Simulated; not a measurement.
**Charge state −1 of V_F in MgF2 (P4_2/mnm)**

Wanted: the geometry of V_F at charge −1 in MgF2 (P4_2/mnm), and the states that it brings. We take a cell of 72 host atoms with 1 F taken out.

Main program and level: unnamed code; plane-wave PAW DFT, PBEsol; relaxation and single points of a defect supercell at fixed charge in a uniform background.

### 1. The structure

The cell holds 71 atoms: 24 Mg and 47 F. Cell: a = 9.279 Å, b = 9.279 Å, c = 9.191 Å, α = 90.0°, β = 90.0°, γ = 90.0°. It derives from MgF2 (space group P4_2/mnm). Nearest the centre at fractional (0.402, 0.598, 0.500): Mg25 at 1.99 Å, Mg61 at 2.00 Å, Mg67 at 2.00 Å, F47 at 2.58 Å, F70 at 2.82 Å, F64 at 2.82 Å, F9 at 2.82 Å, F15 at 2.82 Å. The cell carries charge −1.

Screening for the image-charge correction: ε∞ = (2.03, 2.03, 2.06), ε0 = (5.73, 5.73, 4.84), from a response run on this crystal (DFPT, PBEsol) at that run's own cell.

The cell's shortest repeat is 9.2 Å.

### 2. Geometry, PBEsol

Random displacements of about 0.05 Å break the site symmetry at the start, so that the relaxation can reach a distorted minimum if there is one. Forces are taken at one point at (¼, ¼, ¼). The cell holds 1 electron more than the neutral one, with a uniform background that keeps it neutral on the whole.

qm1.relax/input.yaml

```yaml
crystal:
  lattice:
    - [9.27873723, 0.0, 0.0]
    - [0.0, 9.27873723, 0.0]
    - [0.0, 0.0, 9.19092355]
  atoms:
    - { symbol: Mg, position: [0.25, 0.25, 0.16666667] }
    - { symbol: Mg, position: [0.0, 0.0, 0.0] }
    - { symbol: F, position: [0.34826869, 0.34826869, 0.0] }
    - { symbol: F, position: [0.40173131, 0.09826869, 0.16666667] }
    - { symbol: F, position: [0.15173131, 0.15173131, 0.0] }
    - { symbol: F, position: [0.09826869, 0.40173131, 0.16666667] }
    - { symbol: Mg, position: [0.25, 0.25, 0.5] }
    - { symbol: Mg, position: [0.0, 0.0, 0.33333333] }
    - { symbol: F, position: [0.34826869, 0.34826869, 0.33333333] }
    - { symbol: F, position: [0.40173131, 0.09826869, 0.5] }
    - { symbol: F, position: [0.15173131, 0.15173131, 0.33333333] }
    - { symbol: F, position: [0.09826869, 0.40173131, 0.5] }
    - { symbol: Mg, position: [0.25, 0.25, 0.83333333] }
    - { symbol: Mg, position: [0.0, 0.0, 0.66666667] }
    - { symbol: F, position: [0.34826869, 0.34826869, 0.66666667] }
    - { symbol: F, position: [0.40173131, 0.09826869, 0.83333333] }
    - { symbol: F, position: [0.15173131, 0.15173131, 0.66666667] }
    - { symbol: F, position: [0.09826869, 0.40173131, 0.83333333] }
    - { symbol: Mg, position: [0.25, 0.75, 0.16666667] }
    - { symbol: Mg, position: [0.0, 0.5, 0.0] }
    - { symbol: F, position: [0.34826869, 0.84826869, 0.0] }
    - { symbol: F, position: [0.40173131, 0.59826869, 0.16666667] }
    - { symbol: F, position: [0.15173131, 0.65173131, 0.0] }
    - { symbol: F, position: [0.09826869, 0.90173131, 0.16666667] }
    - { symbol: Mg, position: [0.25, 0.75, 0.5] }
    - { symbol: Mg, position: [0.0, 0.5, 0.33333333] }
    - { symbol: F, position: [0.34826869, 0.84826869, 0.33333333] }
    - { symbol: F, position: [0.15173131, 0.65173131, 0.33333333] }
    - { symbol: F, position: [0.09826869, 0.90173131, 0.5] }
    - { symbol: Mg, position: [0.25, 0.75, 0.83333333] }
    - { symbol: Mg, position: [0.0, 0.5, 0.66666667] }
    - { symbol: F, position: [0.34826869, 0.84826869, 0.66666667] }
    - { symbol: F, position: [0.40173131, 0.59826869, 0.83333333] }
    - { symbol: F, position: [0.15173131, 0.65173131, 0.66666667] }
    - { symbol: F, position: [0.09826869, 0.90173131, 0.83333333] }
    - { symbol: Mg, position: [0.75, 0.25, 0.16666667] }
    - { symbol: Mg, position: [0.5, 0.0, 0.0] }
    - { symbol: F, position: [0.84826869, 0.34826869, 0.0] }
    - { symbol: F, position: [0.90173131, 0.09826869, 0.16666667] }
    - { symbol: F, position: [0.65173131, 0.15173131, 0.0] }
    - { symbol: F, position: [0.59826869, 0.40173131, 0.16666667] }
    - { symbol: Mg, position: [0.75, 0.25, 0.5] }
    - { symbol: Mg, position: [0.5, 0.0, 0.33333333] }
    - { symbol: F, position: [0.84826869, 0.34826869, 0.33333333] }
    - { symbol: F, position: [0.90173131, 0.09826869, 0.5] }
    - { symbol: F, position: [0.65173131, 0.15173131, 0.33333333] }
    - { symbol: F, position: [0.59826869, 0.40173131, 0.5] }
    - { symbol: Mg, position: [0.75, 0.25, 0.83333333] }
    - { symbol: Mg, position: [0.5, 0.0, 0.66666667] }
    - { symbol: F, position: [0.84826869, 0.34826869, 0.66666667] }
    - { symbol: F, position: [0.90173131, 0.09826869, 0.83333333] }
    - { symbol: F, position: [0.65173131, 0.15173131, 0.66666667] }
    - { symbol: F, position: [0.59826869, 0.40173131, 0.83333333] }
    - { symbol: Mg, position: [0.75, 0.75, 0.16666667] }
    - { symbol: Mg, position: [0.5, 0.5, 0.0] }
    - { symbol: F, position: [0.84826869, 0.84826869, 0.0] }
    - { symbol: F, position: [0.90173131, 0.59826869, 0.16666667] }
    - { symbol: F, position: [0.65173131, 0.65173131, 0.0] }
    - { symbol: F, position: [0.59826869, 0.90173131, 0.16666667] }
    - { symbol: Mg, position: [0.75, 0.75, 0.5] }
    - { symbol: Mg, position: [0.5, 0.5, 0.33333333] }
    - { symbol: F, position: [0.84826869, 0.84826869, 0.33333333] }
    - { symbol: F, position: [0.90173131, 0.59826869, 0.5] }
    - { symbol: F, position: [0.65173131, 0.65173131, 0.33333333] }
    - { symbol: F, position: [0.59826869, 0.90173131, 0.5] }
    - { symbol: Mg, position: [0.75, 0.75, 0.83333333] }
    - { symbol: Mg, position: [0.5, 0.5, 0.66666667] }
    - { symbol: F, position: [0.84826869, 0.84826869, 0.66666667] }
    - { symbol: F, position: [0.90173131, 0.59826869, 0.83333333] }
    - { symbol: F, position: [0.65173131, 0.65173131, 0.66666667] }
    - { symbol: F, position: [0.59826869, 0.90173131, 0.83333333] }
  host:
    repeats: [2, 2, 3]
    atoms:
      - { symbol: Mg, position: [0.5, 0.5, 0.5] }
      - { symbol: Mg, position: [0.0, 0.0, 0.0] }
      - { symbol: F, position: [0.69653738, 0.69653738, 0.0] }
      - { symbol: F, position: [0.80346262, 0.19653738, 0.5] }
      - { symbol: F, position: [0.30346262, 0.30346262, 0.0] }
      - { symbol: F, position: [0.19653738, 0.80346262, 0.5] }
total_charge: -1
basis:
  ecutwfc: 420
  xc_grid: 2
hamiltonian:
  xc: pbesol
  pseudopotentials: { kind: paw, paw: { folder: soft_1 }, xc_functional: pbe }
kpoints:
  mp_grid: { grid: [1, 1, 1], shift: [0.25, 0.25, 0.25] }
scf:
  occupations: { method: fixed }
  max_iter: 100
output:
  forces: true
  charged_corrections:
    epsilon: [2.03, 2.03, 2.06]
    static_epsilon: [5.73, 5.73, 4.84]
    defect_position: [0.401731, 0.598269, 0.5]
relax:
  f_tol: 0.02
  max_steps: 80
  random_displacement: { amplitude: 0.05, seed: 1043 }
checkpoint:
  write: "../qm1.relax.run"
  compress: false
  write_wavefunctions: true
  write_every: 100000
```

Launch:

```bash
$ dft run input.yaml --threads 4 --pin off --max-ram 7536MiB --backend cpu --events-out ev --progress --plain --runs-dir out
```

Numbers of over 12 decimals in the logs are rounded to 6 here.

Output:

```text
[... repeated set-up lines and file paths are left out, and long positions are rounded to six places ...]
Engine: dft, aarch64-unknown-linux-gnu
Pseudopotentials: kind: paw
Pseudopotential: Mg, paw, valence charge 10, recommended cutoff 420 eV (normal), soft_1/Mg.paw
Pseudopotential: F, paw, valence charge 7, recommended cutoff 420 eV (normal), soft_1/F.paw
Functional definition: PBEsol
  exchange = pbesol_x
  correlation = pbesol_c
Crystal: 71 atoms, lattice volume = 791.292 Å³
Basis set: ecut = 420 eV, 15483 PW (Γ), exchange–correlation on 128×128×128 points (8 copies of the dense FFT grid, shifted against one another)
Bands: 356, of which v1, the nominal top of the filled ones, is band 285 counted from 1 (284 counted from 0)
Symmetry: 1 space group operations
k-points: 1
Non-local potential: Mg, projectors of the file, l = 0: 3, l = 1: 2, l = 2: 1
Non-local potential: F, projectors of the file, l = 0: 2, l = 1: 2, l = 2: 1
PAW form: soft (Blöchl's): semilocal exchange-correlation on the pseudo side does not see the compensation charge
PAW frozen core: Mg, regenerated for the run's functional, and the local potential with it (the file was generated under x = pbe(κ = 0.804, μ = 0.219515), c = pbe(β = 0.066725))
PAW frozen core: F, regenerated for the run's functional, and the local potential with it (the file was generated under x = pbe(κ = 0.804, μ = 0.219515), c = pbe(β = 0.066725))
PAW one-centre angular grid: Mg, 110 points (default); XC on 64 Gauss nodes
PAW one-centre angular grid: F, 110 points (default); XC on 64 Gauss nodes
Initial density: superposition of atomic densities (chi_scale 0.1, normalization cell, long waves kept (reshape's long-wave potential 0.36 eV rms))
Initial wavefunctions: pseudopotential atomic-orbital guess
Functional: x = pbesol(κ = 0.804, μ = 0.123457), c = pbesol(β = 0.046)
SCF iter   1: F=—  HF=-83644.427902 eV  |F-HF|=—  |Δ(HF+E_count)|=         —  Δρ=1.19e-1  dr2=8.01e1  ethr=3.10e-3  ⟨swp⟩=4.0  Hψ=1058  notcnv=0  defer=68
preconditioner: auto → Resta (q_TF=auto, 2.583 Å⁻¹)  ε∞=3.0  [insulator: Δε(μ)=2.946 eV  Ē_g=18.133 eV  n_scr=250 (ndim 8)  ℏωp=25.7 eV  f_vac=0.006  ε∞_Penn≈3.0]
SCF iter   2: F=—  HF=-83620.530335 eV  |F-HF|=—  |Δ(HF+E_count)|=    2.39e1  Δρ=4.69e-2  dr2=1.62e1  ethr=3.10e-3  ⟨swp⟩=3.0  Hψ=651  notcnv=0  defer=68
SCF iter   3: F=—  HF=-83617.399010 eV  |F-HF|=—  |Δ(HF+E_count)|=    3.13e0  Δρ=1.84e-2  dr2=3.00e0  ethr=2.84e-3  ⟨swp⟩=3.0  Hψ=645  notcnv=0  defer=67
SCF iter   4: F=—  HF=-83616.697320 eV  |F-HF|=—  |Δ(HF+E_count)|=   7.02e-1  Δρ=4.11e-3  dr2=2.00e-1  ethr=5.27e-4  ⟨swp⟩=3.0  Hψ=667  notcnv=0  defer=67
SCF iter   5: F=—  HF=-83616.691470 eV  |F-HF|=—  |Δ(HF+E_count)|=   5.85e-3  Δρ=1.52e-3  dr2=3.84e-2  ethr=3.51e-5  ⟨swp⟩=3.0  Hψ=437  notcnv=0  defer=69
SCF iter   6: F=—  HF=-83616.689743 eV  |F-HF|=—  |Δ(HF+E_count)|=   1.73e-3  Δρ=6.74e-4  dr2=2.89e-3  ethr=6.73e-6  ⟨swp⟩=2.0  Hψ=383  notcnv=0  defer=69
SCF iter   7: F=—  HF=-83616.694638 eV  |F-HF|=—  |Δ(HF+E_count)|=   4.90e-3  Δρ=3.87e-4  dr2=7.24e-4  ethr=5.07e-7  ⟨swp⟩=2.0  Hψ=492  notcnv=0  defer=69
SCF iter   8: F=—  HF=-83616.694499 eV  |F-HF|=—  |Δ(HF+E_count)|=   1.39e-4  Δρ=7.95e-5  dr2=4.22e-5  ethr=1.27e-7  ⟨swp⟩=2.0  Hψ=478  notcnv=0  defer=69
SCF iter   9: F=—  HF=-83616.694548 eV  |F-HF|=—  |Δ(HF+E_count)|=   4.86e-5  Δρ=2.17e-5  dr2=1.10e-5  ethr=1.75e-9  ⟨swp⟩=4.0  Hψ=1127  notcnv=0
SCF iter  10: F=-83616.694546 eV  HF=-83616.694547 eV  |F-HF|=3.05e-7  |Δ(HF+E_count)|=   9.98e-7  Δρ=1.14e-5  dr2=6.06e-7  ethr=1.75e-9  ⟨swp⟩=4.0  Hψ=1106  notcnv=0
SCF 1 converged in 10 iterations: F = -83616.694546 eV  dr2 = 6.06e-7
  greatest PAW one-centre occupation: 1.000 electrons in one spin orbital (limit 2), on the Mg atom at site 25 (counted from 0), in its partial waves of l = 0
relax step   1: F+E_penalty+E_count = -83616.69454625 eV  Δ(F+E_penalty+E_count) = +0.000e0 eV  max|allowed force component| = 1.232e0 eV/Å  Δτ_max = 0.0000 Å  (10 SCF iters, dr2 threshold 1.00e-5 eV, accepted)
[... the SCF cycles and remarks between the steps are left out from here to the last step ...]
relax step   2: F+E_penalty+E_count = -83617.41136036 eV  Δ(F+E_penalty+E_count) = -7.168e-1 eV  max|allowed force component| = 1.011e0 eV/Å  Δτ_max = 0.0649 Å  (6 SCF iters, dr2 threshold 9.48e-5 eV, accepted)
relax step   3: F+E_penalty+E_count = -83618.22261553 eV  Δ(F+E_penalty+E_count) = -8.113e-1 eV  max|allowed force component| = 1.839e-1 eV/Å  Δτ_max = 0.1963 Å  (6 SCF iters, dr2 threshold 6.39e-5 eV, accepted)
relax step   4: F+E_penalty+E_count = -83618.26437133 eV  Δ(F+E_penalty+E_count) = -4.176e-2 eV  max|allowed force component| = 8.646e-2 eV/Å  Δτ_max = 0.0428 Å  (6 SCF iters, dr2 threshold 2.11e-6 eV, accepted)
relax step   5: F+E_penalty+E_count = -83618.26984793 eV  Δ(F+E_penalty+E_count) = -5.477e-3 eV  max|allowed force component| = 2.158e-2 eV/Å  Δτ_max = 0.0163 Å  (6 SCF iters, dr2 threshold 4.67e-7 eV, accepted)
SCF iter   1: F=—  HF=-83618.268829 eV  |F-HF|=—  |Δ(HF+E_count)|=         —  Δρ=4.23e-4  dr2=6.67e-4  ethr=1.64e-6  ⟨swp⟩=5.0  Hψ=688  notcnv=0  defer=69
SCF iter   2: F=—  HF=-83618.268717 eV  |F-HF|=—  |Δ(HF+E_count)|=   1.13e-4  Δρ=2.18e-4  dr2=1.78e-4  ethr=1.17e-7  ⟨swp⟩=2.0  Hψ=578  notcnv=0  defer=68
SCF iter   3: F=—  HF=-83618.268685 eV  |F-HF|=—  |Δ(HF+E_count)|=   3.16e-5  Δρ=2.83e-5  dr2=3.42e-6  ethr=3.12e-8  ⟨swp⟩=2.0  Hψ=556  notcnv=0  defer=64
SCF iter   4: F=—  HF=-83618.270337 eV  |F-HF|=—  |Δ(HF+E_count)|=   1.65e-3  Δρ=1.37e-5  dr2=7.62e-7  ethr=6.00e-10  ⟨swp⟩=2.0  Hψ=556  notcnv=0  defer=64
SCF iter   5: F=—  HF=-83618.270337 eV  |F-HF|=—  |Δ(HF+E_count)|=   2.63e-8  Δρ=5.00e-6  dr2=1.12e-7  ethr=1.34e-10  ⟨swp⟩=2.0  Hψ=436  notcnv=0  defer=64
SCF iter   6: F=-83618.270337 eV  HF=-83618.270337 eV  |F-HF|=4.71e-9  |Δ(HF+E_count)|=   3.32e-9  Δρ=1.48e-6  dr2=1.04e-8  ethr=1.75e-11  ⟨swp⟩=4.0  Hψ=926  notcnv=0
SCF 6 converged in 6 iterations: F = -83618.270337 eV  dr2 = 1.04e-8
relax step   6: F+E_penalty+E_count = -83618.27033656 eV  Δ(F+E_penalty+E_count) = -4.886e-4 eV  max|allowed force component| = 2.617e-3 eV/Å  Δτ_max = 0.0047 Å  (6 SCF iters, accepted)
NSCF: frozen V_eff on 1 k-points
the band table was solved once a step of the walk had ended and its energy, with any forces and stress, was formed, with the checks that follow a solve (1475 applications of the Hamiltonian). They found nothing against the state; [...]
SCF converged after 6 iterations
Free energy (F): -83618.270337 eV
Harris-Foulkes:  -83618.270337 eV  (|F-HF|=4.71e-9)
Internal energy: -83618.270337 eV  (E = F + TS)
E sigma→0 (E₀):  -83618.270337 eV
Fermi energy:    7.606295 eV
--- Per-component energies (eV) ---
  E_band       = -9909.198723
  E_kinetic    = 11057.912079
  E_local      = -66211.857186  (includes V_loc(G=0)·N_el)
  E_nonlocal   = 8803.545706
  E_hartree    = 23177.639261
  E_xc         = -4238.262456
  E_vxc        = -5474.623921  (∫ρ·V_xc dr)
  E_paw        = -16276.951247  (= ΣΔE_a)
  E_vpaw       = -4439.483299  (= ΣTr[D̂ρ^β])
  E_aug_tail   = 0.029822  (compensation charges beyond the density's cutoff)
  E_ewald      = -39933.733817
  E_core_change = 3.407501  (= ΣΔE_core)
  E_smearing   = -0.000000  (= −TS)
  E_closure    = 0.000000  (closes the sum)
  E_deformation_potential = -12.718334  (in the stress; not in F)
  Σ components = -83618.270337   (vs F -83618.270337, Δ=0.00e0)
--- Forces (eV/Å), atoms counted from 1 ---
  atom   1  Mg     0.00096440    -0.00033938    -0.00050152
  atom   2  Mg     0.00043074    -0.00164819     0.00015009
  [... 6 atoms left out ...]
  atom   9  F     -0.00152566    -0.00200783    -0.00155784
  [... 5 atoms left out ...]
  atom  15  F     -0.00196438    -0.00261623    -0.00000757
  [... 9 atoms left out ...]
  atom  25  Mg    -0.00045948     0.00072144    -0.00047412
  [... 2 atoms left out ...]
  atom  28  F      0.00041075     0.00051010     0.00010206
  [... 3 atoms left out ...]
  atom  32  F     -0.00125544    -0.00038281     0.00034608
  [... 1 atom left out ...]
  atom  34  F      0.00024269     0.00169607    -0.00022487
  [... 12 atoms left out ...]
  atom  47  F      0.00079357    -0.00046867    -0.00004423
  [... 13 atoms left out ...]
  atom  61  Mg     0.00006872    -0.00003104    -0.00030573
  [... 5 atoms left out ...]
  atom  67  Mg     0.00017338     0.00042627     0.00177639
  [... 2 atoms left out ...]
  atom  70  F      0.00145323     0.00059029     0.00056674
  [... 1 atom left out ...]
  max |Σ_I F_I| component: 5.44e-5 eV/Å
--- Charged-cell corrections in eV (Makov–Payne, q = -1.000 e, ε = [5.730, 5.730, 4.840]) ---
  F (periodic)     = -83618.270337  (uncorrected; the corrections below are reported, never added to it)
  E_corr1          = +0.406973  (monopole, q²α_M/2ε̄L, of the cell on which ε is isotropic)
  F Makov-Payne    = -83617.863364  (F + E_corr1; no measured alignment; for a localised charge, not one spread in a band: unchecked)
  no potential alignment in this run, which stands beside a crystal: run the host's input off dft write-host-input, and read the two finished runs by dft place-levels (neither reads a slab, a wire or a sheet, whose cell leaves a vacuum)
--- Band table (eV) ---
  k-point 0: bands = ["-68.4736", "-68.4731", "-68.4635", "-68.4624", [... 348 left out ...] "17.5900", "17.6587", "17.6813", "17.7143"]
--- Relaxed structure (6 steps of the walk, 6 accepted, 0 SCFs on fresh bases) ---
  F+E_penalty+E_count = -83618.27033656 eV   max|allowed force component| = 2.617e-3 eV/Å
  atoms:
    - { symbol: Mg, position: [0.249999, 0.248494, 0.166411] }
    - { symbol: Mg, position: [-0.002277, 0.001765, -5.328551579013831e-5] }
    [... 6 atoms left out ...]
    - { symbol: F, position: [0.348762, 0.343152, 0.329330] }
    [... 5 atoms left out ...]
    - { symbol: F, position: [0.348787, 0.343202, 0.670611] }
    [... 9 atoms left out ...]
    - { symbol: Mg, position: [0.271191, 0.728258, 0.499953] }
    [... 2 atoms left out ...]
    - { symbol: F, position: [0.146085, 0.653445, 0.328683] }
    [... 3 atoms left out ...]
    - { symbol: F, position: [0.346036, 0.853374, 0.671199] }
    [... 1 atom left out ...]
    - { symbol: F, position: [0.146165, 0.653340, 0.671224] }
    [... 12 atoms left out ...]
    - { symbol: F, position: [0.600846, 0.398591, 0.499960] }
    [... 13 atoms left out ...]
    - { symbol: Mg, position: [0.489273, 0.510190, 0.342749] }
    [... 5 atoms left out ...]
    - { symbol: Mg, position: [0.489289, 0.510207, 0.657143] }
    [... 2 atoms left out ...]
    - { symbol: F, position: [0.656319, 0.650733, 0.670623] }
    [... 1 atom left out ...]
```

Wall time 99 s (4 threads of Arm Neoverse V1, shared host); peak memory 1.8 GiB; 6 min of CPU time.

Step by step:

```
step  energy less that of the first step (eV)  largest force component (eV/Å)
   1                                   0.0000                          1.2319
   2                                  -0.7168                          1.0114
   3                                  -1.5281                          0.1839
   4                                  -1.5698                          0.0865
   5                                  -1.5753                          0.0216
   6                                  -1.5758                          0.0026
```

The atoms that moved most (Å, from the sites as typed, ahead of the random displacement, the mean shift of all atoms taken out):

```
atom      dx      dy      dz  length
Mg25   0.197  -0.197   0.000   0.278
Mg67  -0.099   0.100  -0.087   0.166
Mg61  -0.100   0.099   0.087   0.165
 F28  -0.052   0.021  -0.042   0.071
 F32  -0.021   0.052   0.042   0.070
 F27  -0.021   0.052  -0.042   0.070
 F34  -0.052   0.020   0.042   0.070
 F22  -0.014   0.015  -0.055   0.059
```

The largest force component ends at 0.0026 eV/Å, within the tolerance of 0.02 eV/Å. The energy fell by 1.58 eV, counted from the randomly displaced start.

Neighbours of the ideal centre at the end:

```
atom  distance (Å)
Mg25         1.709
Mg67         1.848
Mg61         1.848
 F47         2.617
 F64         2.877
 F70         2.877
 F15         2.881
  F9         2.882
 F32         2.889
 F27         2.889
 F34         2.892
 F28         2.893
```

(Part 1 of 2 ends here.)

[Logs are printed without paths, hosts, clocks, repeated set-up lines and the standing remarks that a program may print on its own settings, such as how far it seeks lower states.]

[Hosts, paths, dates, database ids (printed as entryN), source tags and the programs' standing remarks are cut or masked in the printed files.]

[A defect's name tells the site on which it was built; relaxed atoms can leave that site.]

[For some hosts the program warned that the k-mesh of the response run may be too coarse for force constants and the static dielectric constant; such warnings are not shown here.]
